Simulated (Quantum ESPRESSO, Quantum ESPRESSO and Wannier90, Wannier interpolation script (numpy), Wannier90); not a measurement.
**FeO: Hall response at cheaper and tighter settings**

Aim: repeat the whole chain for FeO with tighter settings, and see what each step buys.

Program: Quantum ESPRESSO and Wannier90. Level of theory: PBE, plane waves, spinors with spin–orbit coupling; Wannier interpolation. Results are calculated unless marked as measured.

Report form: the programs' logs are mostly left out.

The database entry behind the starting cell differs from later determinations by our own check (inexact against later determinations), so it need not match the best structure at ambient conditions.

## (1) The starting structure

It takes space group Fm-3m (No. 225, cubic). Conventional cell: a = 4.311 Å, b = 4.311 Å, c = 4.311 Å, α = 90.00°, β = 90.00°, γ = 90.00°. Nearest to Fe lie 6 O at 2.16 Å. Nearest to O lie 6 Fe at 2.16 Å. Farther neighbours and most contacts between anions are not listed.

The cell is taken from the Crystallography Open Database. 

## (2) SCF on spinors, Quantum ESPRESSO

Without spin–orbit coupling the anomalous Hall conductivity of a collinear magnet vanishes, so the run uses two-component states. It also sets the energy scale for the windows of the Wannier step. With the coupling on, the direction of the moments lowers the symmetry and decides which components may be finite.

Starting order: parallel moments, majority spin along (0.00, 0.00, 1.00).

scf.in reads:

```
&control
  calculation = 'scf', prefix = 'w', outdir = './tmp', pseudo_dir = './pseudo'
/
&system
  ibrav = 0, nat = 2, ntyp = 2
  ecutwfc = 68
  occupations = 'smearing', smearing = 'fd', degauss = 0.003675
  nbnd = 31
  noncolin = .true., lspinorb = .true.
  starting_magnetization(1) = 0.375, angle1(1) = 0.0000, angle2(1) = 0.0000
/
&electrons
  conv_thr = 1e-09, mixing_beta = 0.4, mixing_mode = 'plain', electron_maxstep = 100
/
CELL_PARAMETERS angstrom
 0.00000000 2.15540000 2.15540000
 2.15540000 0.00000000 2.15540000
 2.15540000 2.15540000 0.00000000
ATOMIC_SPECIES
 Fe 1.0 Fe.upf
 O 1.0 O.upf
ATOMIC_POSITIONS crystal
 Fe 0.00000000 0.00000000 0.00000000
 O 0.50000000 0.50000000 0.50000000
K_POINTS automatic
 7 7 7 0 0 0
```

Started as:

```sh
> OMP_NUM_THREADS=1 mpirun -n 4 pw.x -nk 4 -in scf.in > scf.out
```

Run time: 12 s. Hardware: 4 MPI ranks of Arm Neoverse V1, shared host; 49 s of CPU time.

Numbers from this step:

* Fermi energy: 14.71 eV
* magnetization: 0, 0, 4 μB
* absolute magnetization: 4.02 μB

The run ends ferromagnetic, in the typed pattern.

## (3) Non-self-consistent run

This interface needs every point of a uniform mesh, without symmetry, and many empty states for the outer window.

nscf.in reads:

```
&control
  calculation = 'nscf', prefix = 'w', outdir = './tmp', pseudo_dir = './pseudo', verbosity = 'low'
/
&system
  ibrav = 0, nat = 2, ntyp = 2
  ecutwfc = 68
  occupations = 'smearing', smearing = 'fd', degauss = 0.003675
  nbnd = 40
  noncolin = .true., lspinorb = .true.
  starting_magnetization(1) = 0.375, angle1(1) = 0.0000, angle2(1) = 0.0000
  nosym = .true., noinv = .true.
/
&electrons
  conv_thr = 1e-09, mixing_beta = 0.4, mixing_mode = 'plain', electron_maxstep = 100, diago_full_acc = .true.
/
CELL_PARAMETERS angstrom
 0.00000000 2.15540000 2.15540000
 2.15540000 0.00000000 2.15540000
 2.15540000 2.15540000 0.00000000
ATOMIC_SPECIES
 Fe 1.0 Fe.upf
 O 1.0 O.upf
ATOMIC_POSITIONS crystal
 Fe 0.00000000 0.00000000 0.00000000
 O 0.50000000 0.50000000 0.50000000
K_POINTS crystal
125
 0.0000000000 0.0000000000 0.0000000000 0.00800000
 0.0000000000 0.0000000000 0.2000000000 0.00800000
 0.0000000000 0.0000000000 0.4000000000 0.00800000
 ... (the rest of the uniform mesh)
```

Started as:

```sh
> OMP_NUM_THREADS=1 mpirun -n 4 pw.x -nk 4 -in nscf.in > nscf.out
```

The job ended after 31 s (4 MPI ranks; 2 min of CPU time).

## (4) The interface to Wannier90

Overlaps between neighbouring points give spreads and the position operator; the spin matrices serve the spin current.

pw2wan.in reads:

```
&inputpp
  outdir = './tmp', prefix = 'w', seedname = 'w'
  write_mmn = .true., write_amn = .true., write_spn = .true., spn_formatted = .true.
/
```

Started as:

```sh
> OMP_NUM_THREADS=1 mpirun -n 4 pw2wannier90.x -in pw2wan.in > pw2wannier90.out
```

The job ended after 14 s (4 MPI ranks; 56 s of CPU time).

## (5) Wannier90

The subspace is chosen for smoothness across the zone with the frozen states kept; with no localisation steps the functions are the projections of the trial orbitals on that subspace.

w.win reads:

```
num_wann = 20
num_bands = 32
exclude_bands = 1-8
dis_win_max = 35.46
dis_froz_max = 15.32
dis_num_iter = 100
dis_conv_tol = 1e-7
dis_mix_ratio = 0.8
num_iter = 0
conv_tol = 1e-6
conv_window = 4
num_print_cycles = 50
guiding_centres = true
spinors = true
spn_formatted = true
write_u_matrices = true
begin projections
f=0.000000,0.000000,0.000000:s;d
f=0.500000,0.500000,0.500000:s;p
end projections
begin unit_cell_cart
ang
 0.00000000 2.15540000 2.15540000
 2.15540000 0.00000000 2.15540000
 2.15540000 2.15540000 0.00000000
end unit_cell_cart
begin atoms_frac
Fe 0.00000000 0.00000000 0.00000000
O 0.50000000 0.50000000 0.50000000
end atoms_frac
mp_grid = 5 5 5
begin kpoints
 0.0000000000 0.0000000000 0.0000000000
 0.0000000000 0.0000000000 0.2000000000
 0.0000000000 0.0000000000 0.4000000000
 ... (the rest of the uniform mesh)
end kpoints
```

Started as:

```sh
> OMP_NUM_THREADS=1 mpirun -n 4 wannier90.x w > wannier90.out
```

This step gave:

* gauge-invariant spread: 12.04 Å²
* diagonal spread: 9.04e-6 Å²
* off-diagonal spread: 2.930 Å²
* total spread: 14.97 Å²

Interpolated by postw90 (geninterp) along a path through the zone, the model misses the run's bands near the Fermi energy by 11 meV r.m.s. (53 meV at most).

## (6) Sums over the zone

Now the model is summed over the zone. Several meshes show the convergence; the finer ones use the symmetry of the state to skip equivalent points.

A script takes Wannier90's subspace and gauge as they are, with no iterations of its own, and reads the exact spin matrices. Pairs of states closer than 0.02 eV are damped in the spin and orbital sums (the key broadening serves the optics alone). Meshes are rounded to multiples of the Wannier mesh, and the results are averaged over the point group, which imposes its zeros and equalities. Vectors are given as (σ_yz, σ_zx, σ_xy). The axis is that of the majority spin, which the programs print as a positive magnetization (up less down electrons); the magnetic moment of electrons points against their spin, so papers that count along it give the other sign.

berry.in reads:

```
seed = w
model = wannier90
reduce_mesh = true
fermi_energy = 14.70675
temperature = 300
threads = 4
electrons = 14
moments = 0.000 -0.000 3.470  0.000 -0.000 0.319
meshes = 40 40 40  85 85 85  125 125 125
outer_window = -6.3 35.46
frozen_window = -6.3 15.32
broadening = 0.2
plane = -0.5 -0.0 -0.5  1 0 0  0 0 1
plane_points = 61
node_window = 0.2
node_mesh = 14
```

Started as:

```sh
> python berry.py berry.in
```

It took 70 s on 4 threads; peak memory 0.25 GiB.

Counting electrons on the dense mesh moves the Fermi energy by +20 meV from the typed one; the mesh and smearing of the self-consistent run and the miss of the model all enter. All sums of the script use the moved value.

The model follows the run's bands within 0.61 eV of the Fermi energy to 11 meV r.m.s. and 53 meV at worst, inside the 50 and 400 meV that were set as limits.

On the meshes from coarse to fine the Hall conductivity along the spin axis at 300 K reads -141, -182 and -171 S/cm. The last step changes it by about 7 %.

On the meshes from coarse to fine the spin Hall component z:xy at 300 K reads -74, -81 and -78 (hbar/e) S/cm. The last step changes it by about 4 %.

T = 300 K, mesh [125, 125, 125]; the frozen window ends at +0.6 eV, and values beyond are untested. The anomalous Hall conductivity, xy by shift of the Fermi energy, zero at the neutral filling:

shift of the Fermi energy (eV), anomalous Hall conductivity, xy (S/cm) and a bar from the least value:
```
    -1.50         -3 #########################
    -1.40         -3 #########################
    -1.30         -5 #########################
    -1.20         -1 #########################
    -1.10          2 #########################
    -1.00         -2 #########################
    -0.90        -10 #########################
    -0.80          0 #########################
    -0.65         -8 #########################
    -0.55       -144 ##################
    -0.45       -193 ################
    -0.35       -186 ################
    -0.25       -164 #################
    -0.15       -137 ###################
    -0.05       -147 ##################
     0.00       -171 #################
     0.05       -152 ##################
     0.15       -103 ####################
     0.25       -329 #########
     0.35       -460 ###
     0.45       -512 
     0.55       -466 ##
     0.65       -377 #######
     0.80        -68 ######################
     0.90         81 #############################
     1.00         93 ##############################
     1.10         94 ##############################
     1.20         95 ##############################
     1.30         88 ##############################
     1.40         74 #############################
     1.50         68 #############################
```

T = 300 K, mesh [125, 125, 125]; the frozen window ends at +0.6 eV, and values beyond are untested. Spin Hall conductivity, z:xy against shift of the Fermi energy, zero at the neutral filling:

```
shift of the Fermi energy (eV)  spin Hall conductivity, z:xy ((hbar/e) S/cm)
                         -1.50                                         -18.5
                         -1.40                                         -18.2
                         -1.35                                         -17.7
                         -1.25                                         -17.8
                         -1.20                                         -18.3
                         -1.10                                         -18.5
                         -1.00                                         -18.6
                         -0.95                                         -17.2
                         -0.85                                           -17
                         -0.75                                         -11.9
                         -0.70                                          -5.8
                         -0.60                                         -29.7
                         -0.55                                         -49.9
                         -0.45                                         -73.7
                         -0.35                                         -76.2
                         -0.30                                         -73.5
                         -0.20                                         -65.4
                         -0.10                                         -58.2
                         -0.05                                         -65.9
                          0.00                                           -78
                          0.05                                         -80.4
                          0.10                                           -78
                          0.20                                          -105
                          0.30                                          -186
                          0.35                                          -231
                          0.45                                          -262
                          0.55                                          -241
                          0.60                                          -222
                          0.70                                          -190
                          0.75                                          -132
                          0.85                                          -7.9
                          0.95                                          10.2
                          1.00                                          10.8
                          1.10                                          10.7
                          1.20                                          10.3
                          1.25                                            10
                          1.35                                           7.5
                          1.40                                             5
                          1.50                                          -4.1
```

## (7) Self-consistent run, Quantum ESPRESSO

The chain is run anew with the cutoff, the self-consistent mesh and the Wannier mesh raised together, so their effects aren't told apart.

Starting order: parallel moments, majority spin along (0.00, 0.00, 1.00).

Edit scf.in of step 2 so:

```diff
@@ -5,3 +5,3 @@
   ibrav = 0, nat = 2, ntyp = 2
-  ecutwfc = 68
+  ecutwfc = 77
   occupations = 'smearing', smearing = 'fd', degauss = 0.003675
@@ -25,2 +25,2 @@
 K_POINTS automatic
- 7 7 7 0 0 0
+ 8 8 8 0 0 0
```

Started as:

```sh
> OMP_NUM_THREADS=1 mpirun -n 4 pw.x -nk 4 -in scf.in > scf.out
```

Elapsed: 33 s, on 4 MPI ranks.

Numbers from this step:

```
Fermi energy           : 14.74 eV
magnetization          : 0, 0, 4 μB
absolute magnetization : 4.02 μB
```

The run ends ferromagnetic, in the typed pattern.

Against the run before, the free energy moves by -212 meV an atom.

## (8) Wannier90

Wannier90 is run for this member, with no localisation steps.

Edit w.win of step 5 so:

```diff
@@ -3,4 +3,4 @@
 exclude_bands = 1-8
-dis_win_max = 35.46
-dis_froz_max = 15.32
+dis_win_max = 35.39
+dis_froz_max = 15.33
 dis_num_iter = 100
@@ -30,7 +30,7 @@
 end atoms_frac
-mp_grid = 5 5 5
+mp_grid = 6 6 6
 begin kpoints
  0.0000000000 0.0000000000 0.0000000000
- 0.0000000000 0.0000000000 0.2000000000
- 0.0000000000 0.0000000000 0.4000000000
+ 0.0000000000 0.0000000000 0.1666666667
+ 0.0000000000 0.0000000000 0.3333333333
  ... (the rest of the uniform mesh)
```

Started as:

```sh
> OMP_NUM_THREADS=1 mpirun -n 4 wannier90.x w > wannier90.out
```

This step gave:

```yaml
gauge_invariant_spread: 12.32 Å²
diagonal_spread: 9.21e-6 Å²
off_diagonal_spread: 2.965 Å²
total_spread: 15.28 Å²
```

Interpolated by postw90 (geninterp) along a path through the zone, the model misses the run's bands near the Fermi energy by 6.6 meV r.m.s. (46 meV at most).

## (9) Interpolation on dense meshes

The same sums are made on Wannier90's model.

berry.in reads:

```
seed = w
model = wannier90
reduce_mesh = true
fermi_energy = 14.73822
temperature = 300
threads = 4
electrons = 14
moments = -0.000 0.000 3.467  -0.000 0.000 0.319
meshes = 42 42 42  84 84 84  126 126 126
outer_window = -6.3 35.39
frozen_window = -6.3 15.33
broadening = 0.2
plane = -0.5 -0.0 -0.5  1 0 0  0 0 1
plane_points = 61
node_window = 0.2
node_mesh = 14
```

Started as:

```sh
> python berry.py berry.in
```

Wall time 87 s (4 threads); peak memory 0.36 GiB.

The model follows the run's bands within 0.59 eV of the Fermi energy to 6.6 meV r.m.s. and 46 meV at worst, inside the 50 and 400 meV that were set as limits.

On the meshes from coarse to fine the Hall conductivity along the spin axis at 300 K reads -164, -195 and -177 S/cm. The last step changes it by about 10 %.

On the meshes from coarse to fine the spin Hall component z:xy at 300 K reads -71, -74 and -72 (hbar/e) S/cm. The last step changes it by about 3 %.

## (10) SCF on spinors, Quantum ESPRESSO

Starting order: parallel moments, majority spin along (0.00, 0.00, 1.00).

Edit scf.in of step 7 so:

```diff
@@ -5,3 +5,3 @@
   ibrav = 0, nat = 2, ntyp = 2
-  ecutwfc = 77
+  ecutwfc = 90
   occupations = 'smearing', smearing = 'fd', degauss = 0.003675
@@ -25,2 +25,2 @@
 K_POINTS automatic
- 8 8 8 0 0 0
+ 11 11 11 0 0 0
```

Started as:

```sh
> OMP_NUM_THREADS=1 mpirun -n 4 pw.x -nk 4 -in scf.in > scf.out
```

It took 71 s on 4 MPI ranks.

This step gave:

```
Fermi energy           : 14.73 eV
magnetization          : 0, 0, 4 μB
absolute magnetization : 4.02 μB
```

The run ends ferromagnetic, in the typed pattern.

Against the run before, the free energy moves by -26 meV an atom.

## (11) Wannier90

Edit w.win of step 8 so:

```diff
@@ -3,3 +3,3 @@
 exclude_bands = 1-8
-dis_win_max = 35.39
+dis_win_max = 35.45
 dis_froz_max = 15.33
@@ -30,7 +30,7 @@
 end atoms_frac
-mp_grid = 6 6 6
+mp_grid = 7 7 7
 begin kpoints
  0.0000000000 0.0000000000 0.0000000000
- 0.0000000000 0.0000000000 0.1666666667
- 0.0000000000 0.0000000000 0.3333333333
+ 0.0000000000 0.0000000000 0.1428571429
+ 0.0000000000 0.0000000000 0.2857142857
  ... (the rest of the uniform mesh)
```

Started as:

```sh
> OMP_NUM_THREADS=1 mpirun -n 4 wannier90.x w > wannier90.out
```

This step gave:

```yaml
gauge_invariant_spread: 12.50 Å²
diagonal_spread: 9.32e-6 Å²
off_diagonal_spread: 2.988 Å²
total_spread: 15.49 Å²
```

Interpolated by postw90 (geninterp) along a path through the zone, the model misses the run's bands near the Fermi energy by 5.2 meV r.m.s. (34 meV at most).

## (12) Sums over the zone

berry.in reads:

```
seed = w
model = wannier90
reduce_mesh = true
fermi_energy = 14.72870
temperature = 300
threads = 4
electrons = 14
moments = -0.000 0.000 3.467  0.000 0.000 0.319
meshes = 42 42 42  84 84 84  126 126 126
outer_window = -6.3 35.45
frozen_window = -6.3 15.33
broadening = 0.2
plane = -0.5 -0.0 -0.5  1 0 0  0 0 1
plane_points = 61
node_window = 0.2
node_mesh = 14
```

Started as:

```sh
> python berry.py berry.in
```

The job ended after 84 s (4 threads; peak memory 0.42 GiB; 4.8 min of CPU time).

The model follows the run's bands within 0.6 eV of the Fermi energy to 5.2 meV r.m.s. and 34 meV at worst, inside the 50 and 400 meV that were set as limits.

On the meshes from coarse to fine the Hall conductivity along the spin axis at 300 K reads -182, -190 and -182 S/cm. The last step changes it by about 4 %.

On the meshes from coarse to fine the spin Hall component z:xy at 300 K reads -78, -81 and -79 (hbar/e) S/cm. The last step changes it by about 2 %, so at the Fermi energy the sum has settled for this model.

## (13) Trends

| run | Hall conductivity along the spin axis (S/cm) | spin Hall conductivity ((hbar/e) S/cm) | miss along the path near the Fermi energy, r.m.s. (eV) |
| --- | --- | --- | --- |
| 925.2 eV, SCF 7×7×7, Wannier 5×5×5 | -171 | -78 | 0.0106 |
| 1047.6 eV, SCF 8×8×8, Wannier 6×6×6 | -177 | -72 | 0.0066 |
| 1224.5 eV, SCF 11×11×11, Wannier 7×7×7 | -182 | -79 | 0.0052 |

The runs together. Table of anomalous Hall conductivity by shift of the Fermi energy, zero at the neutral filling:

```csv
shift of the Fermi energy (eV),"925.2 eV, SCF 7×7×7, Wannier 5×5×5 (S/cm)","1047.6 eV, SCF 8×8×8, Wannier 6×6×6 (S/cm)","1224.5 eV, SCF 11×11×11, Wannier 7×7×7 (S/cm)"
-1.50,-3.4,-1.7,0.5
-1.40,-3.1,-3.6,-1.7
-1.35,-4.9,-2.7,-1.7
-1.25,-3.8,0.6,-0.7
-1.20,-0.7,2.1,-1.2
-1.10,2.3,4.7,3.2
-1.00,-1.5,3.6,1.1
-0.95,-9.5,-2.3,-4.6
-0.85,-6.2,-3.1,-0.1
-0.75,11.9,15,8.8
-0.70,20.9,13.3,-2.5
-0.60,-75.5,-78.3,-78.1
-0.55,-144,-137,-114
-0.45,-193,-178,-149
-0.35,-186,-181,-158
-0.30,-175,-175,-159
-0.20,-152,-152,-148
-0.10,-129,-141,-140
-0.05,-147,-176,-168
0.00,-171,-177,-182
0.05,-152,-148,-165
0.10,-114,-97.2,-132
0.20,-182,-119,-188
0.30,-388,-348,-379
0.35,-460,-444,-461
0.45,-512,-501,-496
0.55,-466,-438,-436
0.60,-412,-404,-399
0.70,-341,-340,-323
0.75,-231,-226,-197
0.85,44.7,48.9,47
0.95,90.2,86.3,80.9
1.00,93.4,88.6,81.5
1.10,94,90.7,79.1
1.20,95.1,89.6,77.3
1.25,95.2,89.9,75.7
1.35,61.8,113,82.1
1.40,74.5,200,82.4
1.50,68.3,111,34.6
```

## (14) Summary of results

| Item | Value |
| --- | --- |
| Hall conductivity along the spin axis, 925.2 eV, SCF 7×7×7, Wannier 5×5×5 | -171 S/cm |
| Hall conductivity along the spin axis, 1047.6 eV, SCF 8×8×8, Wannier 6×6×6 | -177 S/cm |
| Hall conductivity along the spin axis, 1224.5 eV, SCF 11×11×11, Wannier 7×7×7 | -182 S/cm |

What this shows: From the first to the last of the runs compared the Hall conductivity along the spin axis goes from -171 to -182 S/cm; the last two runs differ by about 5, less than the last mesh step of their own sums (18), so at the Fermi energy no effect of these settings is shown. The spin Hall value goes -78 → -72 → -79. The non-self-consistent and interface steps are shown for the first run alone. The net moment goes 4.00 → 4.00 → 4.00 μB, and the miss along the path 11 → 6.6 → 5.2 meV. Only the intrinsic part is computed; wherever there are carriers, scattering adds side-jump and skew parts of either sign. The typed magnetic state was kept; it was not shown to be the lowest, and a real sample may order otherwise. Without a Hubbard U, semilocal functionals describe the d shells of such compounds poorly.

[Logs and program files are shortened in this print: banners, set-up blocks, solver, clock and traceback lines can be left out without a mark of their own.]

[Logs are printed without paths, hosts, clocks, repeated set-up lines and the standing remarks that a program may print on its own settings, such as how far it seeks lower states.]

[Hosts, paths, dates, database ids (printed as entryN), source tags and the programs' standing remarks are cut or masked in the printed files.]

[Where a cell is said to come from a database of computed structures, the database is the Materials Project.]

[Lattice constants of own cells that a recipe calls measured were typed without a cited source.]

[This study's Quantum ESPRESSO runs used version 7.5.]
